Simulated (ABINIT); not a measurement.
## Quasiparticle gap of CsCdF3 (Pm-3m) in ABINIT

How does a plane-wave GW calculation on CsCdF3 (Pm-3m) run from the first input to the gap?

Program: ABINIT 10.8.3. Level of theory: LDA and many-body steps on it, plane waves. Results are calculated unless marked as measured.

## 1. Starting point

It takes space group Pm-3m (No. 221, cubic). Conventional cell: a = 4.487 Å, b = 4.487 Å, c = 4.487 Å, α = 90.00°, β = 90.00°, γ = 90.00°. Cs has 12 F at 3.17 Å nearest. Cd has 6 F at 2.24 Å nearest. Nearest to F lie 2 Cd at 2.24 Å and 4 Cs at 3.17 Å. Farther neighbours and most contacts between anions are not listed.

As a file:

```cif
data_structure
_symmetry_space_group_name_H-M 'Pm-3m'
_symmetry_Int_Tables_number 221
_cell_length_a 4.4868
_cell_length_b 4.4868
_cell_length_c 4.4868
_cell_angle_alpha 90.000
_cell_angle_beta 90.000
_cell_angle_gamma 90.000
_cell_volume 90.33
loop_
_atom_site_label
_atom_site_type_symbol
_atom_site_symmetry_multiplicity
_atom_site_Wyckoff_symbol
_atom_site_fract_x
_atom_site_fract_y
_atom_site_fract_z
_atom_site_occupancy
Cs1 Cs 1 a 0.00000 0.00000 0.00000 1
Cd1 Cd 1 b 0.50000 0.50000 0.50000 1
F1 F 3 c 0.00000 0.50000 0.50000 1
```

The cell and positions are those that the Materials Project relaxed with its own functionals (PBE, PBE+U or r2SCAN), kept fixed. Spin-orbit coupling is left out unless a step names it.

## 2. Ground state

This step: ABINIT 10.8.3; DFT, LDA, plane waves, norm-conserving pseudopotentials.

The ground-state density comes first.

run.abi

```
acell 3*1.0 Angstrom
rprim 
  4.486810680000 0.000000000000 0.000000000000
  0.000000000000 4.486810680000 0.000000000000
  0.000000000000 0.000000000000 4.486810680000
ntypat 3
znucl 55 48 9
natom 5
typat 1 2 3 3 3
xred 
  0.000000000000 0.000000000000 0.000000000000
  0.500000000000 0.500000000000 0.500000000000
  0.000000000000 0.500000000000 0.500000000000
  0.500000000000 0.000000000000 0.500000000000
  0.500000000000 0.500000000000 0.000000000000
pp_dirpath "pseudos"
pseudos "Cs.upf, Cd.upf, F.upf"
ecut 47
ngkpt 6 6 6
nshiftk 1
shiftk 0 0 0
kptopt 1
chksymbreak 0
nband 31
occopt 1
tolvrs 1e-10
nstep 60
prtwf 0
optforces 0
optstress 0
indata_prefix "in"
outdata_prefix "out"
tmpdata_prefix "tmp"
```

Launch:

```sh
OMP_NUM_THREADS=1 mpirun -n 8 abinit run.abi > log
```

Numbers of over 12 decimals in the logs are rounded to 6 here.

The program printed:

```text
.Version 10.8.3 of ABINIT. v10.8.2 released Aug 2026.

 Symmetries : space group Pm -3 m (#221); Bravais cP (primitive cubic)
================================================================================
 Values of the parameters that define the memory need of the present run
     intxc =       0    ionmov =       0      iscf =       7    lmnmax =       8
     lnmax =       8     mgfft =      54  mpssoang =       4    mqgrid =    3001
     natom =       5  nloc_mem =       1    nspden =       1   nspinor =       1
    nsppol =       1      nsym =      48    n1xccc =    2501    ntypat =       3
    occopt =       1   xclevel =       1
-    mband =          31        mffmem =           1         mkmem =           3
       mpw =        9426          nfft =      157464          nkpt =          20
================================================================================
  Rough estimation (10% accuracy) of disk space for files :
================================================================================

--------------------------------------------------------------------------------
------------- Echo of variables that govern the present computation ------------
--------------------------------------------------------------------------------
 -outvars: echo values of preprocessed input variables --------
            acell      1.8897261259E+00  1.8897261259E+00  1.8897261259E+00 Bohr

      chksymbreak           0
             ecut      4.70000000E+01 Hartree
-          fftalg         312

              ixc       -1012
              kpt      0.00000000E+00  0.00000000E+00  0.00000000E+00
                       1.66666667E-01  0.00000000E+00  0.00000000E+00
                       3.33333333E-01  0.00000000E+00  0.00000000E+00
                       5.00000000E-01  0.00000000E+00  0.00000000E+00
                       1.66666667E-01  1.66666667E-01  0.00000000E+00
                       3.33333333E-01  1.66666667E-01  0.00000000E+00
                       5.00000000E-01  1.66666667E-01  0.00000000E+00
                       3.33333333E-01  3.33333333E-01  0.00000000E+00
                       5.00000000E-01  3.33333333E-01  0.00000000E+00
   [... 9 further rows ...]
                       5.00000000E-01  5.00000000E-01  3.33333333E-01
                       5.00000000E-01  5.00000000E-01  5.00000000E-01
         kptrlatt        6    0    0      0    6    0      0    0    6
          kptrlen      5.08730602E+01
P           mkmem           3
            natom           5
            nband          31
            ngfft          54      54      54
             nkpt          20
            nstep          60
             nsym          48
           ntypat           3
              occ      2.000000  2.000000  2.000000  2.000000  2.000000  2.000000
                       2.000000  2.000000  2.000000  2.000000  2.000000  2.000000
                       2.000000  2.000000  2.000000  2.000000  2.000000  2.000000
                       2.000000  2.000000  2.000000  2.000000  2.000000  2.000000
                       2.000000  0.000000  0.000000  0.000000  0.000000  0.000000
                       0.000000
        optforces           0
        optstress           0
            prtwf           0
            rprim      4.4868106800E+00  0.0000000000E+00  0.0000000000E+00
[...]
spgroup         221

           tolvrs      1.00000000E-10

             xred      0.0000000000E+00  0.0000000000E+00  0.0000000000E+00
[...]
znucl       55.00000   48.00000    9.00000

================================================================================

 chkinp: Checking input parameters for consistency.

================================================================================
== DATASET  1 ==================================================================
-   mpi_nproc: 8, omp_nthreads: 1 (-1 if OMP is not activated)

--- !DatasetInfo
iteration_state: {dtset: 1, }
dimensions: {natom: 5, nkpt: 20, mband: 31, nsppol: 1, nspinor: 1, nspden: 1, mpw: 9426, }
cutoff_energies: {ecut:  47.0, pawecutdg:  -1.0, }
electrons: {nelect:   5.00000000E+01, charge:   0.00000000E+00, occopt:   1.00000000E+00, tsmear:   1.00000000E-02, }

 Real(R)+Recip(G) space primitive vectors, cartesian coordinates (Bohr,Bohr^-1):
 R(1)=  8.4788434  0.0000000  0.0000000  G(1)=  0.1179406  0.0000000  0.0000000
 R(2)=  0.0000000  8.4788434  0.0000000  G(2)=  0.0000000  0.1179406  0.0000000
 R(3)=  0.0000000  0.0000000  8.4788434  G(3)=  0.0000000  0.0000000  0.1179406
 Unit cell volume ucvol=  6.0955070E+02 bohr^3
 Angles (23,13,12)=  9.00000000E+01  9.00000000E+01  9.00000000E+01 degrees

 getcut: wavevector=  0.0000  0.0000  0.0000  ngfft=  54  54  54
         ecut(hartree)=     47.000   => boxcut(ratio)=   2.06368

--- Pseudopotential description ------------------------------------------------
- Cs Generated using ONCVPSP code by D. R. Hamann
- 55.00000   9.00000  201201                  znucl, zion, pspdat
12 -1012 3 -1 2328                            pspcod,pspxc,lmax,lloc,mmax
     nproj     2     2     2     2
  pspatm : epsatm=   21.68725381
         --- l  ekb(1:nproj) -->
[...]
pspatm: atomic psp has been read  and splines computed

- Cd Generated using ONCVPSP code by D. R. Hamann
- 48.00000  20.00000  180309                  znucl, zion, pspdat
12 -1012 2 -1 1336                            pspcod,pspxc,lmax,lloc,mmax
     nproj     2     2     2     0
  pspatm : epsatm=   23.37058476
         --- l  ekb(1:nproj) -->
[...]
pspatm: atomic psp has been read  and splines computed

- F Generated using ONCVPSP code by D. R. Hamann
-  9.00000   7.00000  201202                  znucl, zion, pspdat
12 -1012 2 -1 824                             pspcod,pspxc,lmax,lloc,mmax
     nproj     2     2     1     0
  pspatm : epsatm=    4.94580260
         --- l  ekb(1:nproj) -->
[...]
2   -2.364936
 pspatm: atomic psp has been read  and splines computed

   2.99476232E+03                                ecore*ucvol(ha*bohr**3)
--------------------------------------------------------------------------------

_setup2: Arith. and geom. avg. npw (full set) are    9381.894    9381.872

================================================================================

--- !BeginCycle
iteration_state: {dtset: 1, }
solver: {iscf: 7, nstep: 60, nline: 4, wfoptalg: 0, }
tolerances: {tolvrs: 1.00E-10, }

     iter   Etot(hartree)      deltaE(h)  residm     vres2
 ETOT  1  -266.88738873818    -2.669E+02 5.160E+00 1.670E+04
 ETOT  2  -270.72378551861    -3.836E+00 7.216E-01 1.394E+04
 ETOT  3  -272.41360688415    -1.690E+00 7.052E-02 2.791E+03
 ETOT  4  -272.54725462634    -1.336E-01 3.877E-02 1.181E+03
 ETOT  5  -272.55613036062    -8.876E-03 7.308E-03 1.103E+03
 ETOT  6  -272.60755115518    -5.142E-02 1.019E-02 4.647E+02
 ETOT  7  -272.64693780549    -3.939E-02 2.739E-02 2.469E+01
 ETOT  8  -272.64898236096    -2.045E-03 6.102E-03 5.402E+00
 ETOT  9  -272.64941781124    -4.355E-04 2.100E-03 1.334E-02
 ETOT 10  -272.64942050774    -2.697E-06 1.201E-02 4.620E-04
 ETOT 11  -272.64942066327    -1.555E-07 1.080E-03 1.095E-04
 ETOT 12  -272.64942069234    -2.907E-08 8.032E-04 8.071E-07
 ETOT 13  -272.64942069362    -1.286E-09 1.520E-03 1.934E-06
 ETOT 14  -272.64942069408    -4.619E-10 3.213E-03 3.139E-08
 ETOT 15  -272.64942069412    -4.144E-11 3.996E-03 1.539E-08
 ETOT 16  -272.64942069408     4.343E-11 1.096E-03 4.582E-11

 At SCF step   16       vres2   =  4.58E-11 < tolvrs=  1.00E-10 =>converged.

--- !ResultsGS
iteration_state: {dtset: 1, }
comment   : Summary of ground state results
lattice_vectors:
- [  8.4788434,   0.0000000,   0.0000000, ]
- [  0.0000000,   8.4788434,   0.0000000, ]
- [  0.0000000,   0.0000000,   8.4788434, ]
lattice_lengths: [   8.47884,    8.47884,    8.47884, ]
lattice_angles: [ 90.000,  90.000,  90.000, ] # degrees, (23, 13, 12)
lattice_volume:   6.0955070E+02
convergence: {deltae:  4.343E-11, res2:  4.582E-11, residm:  1.096E-03, diffor:  0.000E+00, }
etotal    :  -2.72649421E+02
entropy   :   0.00000000E+00
fermie    :   6.52494496E-02
cartesian_stress_tensor: null
pressure_GPa: null
xred      :
- [  0.0000E+00,   0.0000E+00,   0.0000E+00, Cs]
- [  5.0000E-01,   5.0000E-01,   5.0000E-01, Cd]
- [  0.0000E+00,   5.0000E-01,   5.0000E-01,  F]
- [  5.0000E-01,   0.0000E+00,   5.0000E-01,  F]
- [  5.0000E-01,   5.0000E-01,   0.0000E+00,  F]
cartesian_forces: null
force_length_stats: {min: null, max: null, mean: null, }

 Integrated electronic density in atomic spheres:
 ------------------------------------------------
 Atom  Sphere_radius  Integrated_density
[...]
================================================================================

 ----iterations are completed or convergence reached----

 Mean square residual over all n,k,spin=   35.752E-07; max=  10.959E-04
 reduced coordinates (array xred) for    5 atoms
       0.000000000000      0.000000000000      0.000000000000
       0.500000000000      0.500000000000      0.500000000000
       0.000000000000      0.500000000000      0.500000000000
       0.500000000000      0.000000000000      0.500000000000
       0.500000000000      0.500000000000      0.000000000000
 rms dE/dt=  0.0000E+00; max dE/dt=  0.0000E+00; dE/dt below (all hartree)
    1       0.000000000000      0.000000000000      0.000000000000
    2       0.000000000000      0.000000000000      0.000000000000
    3       0.000000000000      0.000000000000      0.000000000000
    4       0.000000000000      0.000000000000      0.000000000000
    5       0.000000000000      0.000000000000      0.000000000000

 cartesian coordinates (angstrom) at end:
    1      0.000000     0.000000     0.000000
    2      2.243405     2.243405     2.243405
    3      0.000000     2.243405     2.243405
    4      2.243405     0.000000     2.243405
    5      2.243405     2.243405     0.000000
 length scales=  1.889726125908  1.889726125908  1.889726125908 bohr
              =  1.000000000000  1.000000000000  1.000000000000 angstroms
 prteigrs : about to open file out_EIG
 Fermi (or HOMO) energy (hartree) =   0.06525   Average Vxc (hartree)=  -0.37746
 Eigenvalues (hartree) for nkpt=  20  k points:
 kpt#   1, nband= 31, wtk=  0.00463, kpt=  0.0000  0.0000  0.0000 (reduced coord)
  -3.56319   -2.13678   -2.13678   -2.13678   -0.67464   -0.66090   -0.66090   -0.59194
  -0.11837   -0.11837   -0.11837   -0.11671   -0.11671   -0.11671   -0.10273   -0.10273
  -0.03533   -0.03533   -0.03533    0.01202    0.01202    0.01202    0.02520    0.02520
   0.02520    0.17853    0.33757    0.33757    0.41559    0.44297    0.44297
 prteigrs : prtvol=0 or 1, do not print more k-points.

--- !EnergyTerms
iteration_state     : {dtset: 1, }
comment             : Components of total free energy in Hartree
kinetic             :  1.15087035400327E+02
hartree             :  9.76248449734920E+01
xc                  : -4.71719716812792E+01
Ewald energy        : -1.49935389918106E+02
psp_core            :  4.91306514898041E+00
local_psp           : -2.92198901553734E+02
non_local_psp       : -9.68103063762554E-01
total_energy        : -2.72649420694081E+02
total_energy_eV     : -7.41916869624961E+03
band_energy         : -2.69848271409507E+01

== END DATASET(S) ==============================================================
================================================================================

 -outvars: echo values of variables after computation  --------
           etotal     -2.7264942069E+02
            nband          31
             nkpt          20
          spgroup         221
 [... the other variables as echoed above ...]

 Calculation completed.
```

Elapsed: 54 s, on 8 MPI ranks of Arm Neoverse V2, shared host; peak memory 0.82 GiB.

Numbers from this step:

```
total energy               : -7419.1687 eV
gap                        : 3.083 eV
k of the valence top       : 0.5, 0.5, 0.5
k of the conduction bottom : 0, 0, 0
least direct gap           : 4.172 eV
```

The gap is indirect, with the least direct gap 1.09 eV higher.

(Part 1 of 3 ends here.)

[Paths, hosts, dates, memory and timing lines, banners, echoed tables and standing remarks are left out of the program output.]

[Logs are printed without paths, hosts, clocks, repeated set-up lines and the standing remarks that a program may print on its own settings, such as how far it seeks lower states.]

[Runs of the session that timed out or met a known fault of the program may be left out.]

[Hosts, paths, dates, database ids (printed as entryN), source tags and the programs' standing remarks are cut or masked in the printed files.]

[G0W0 gaps are taken among the corrected bands and points alone; a level outside them can change the order at an edge.]

[Where the unnamed code stands beside ABINIT at settings called matched, ABINIT's density can come from a denser mesh and the files from another edition; pairs whose starting gaps differed by over 0.03 eV were left out, so agreement reads better than it is.]
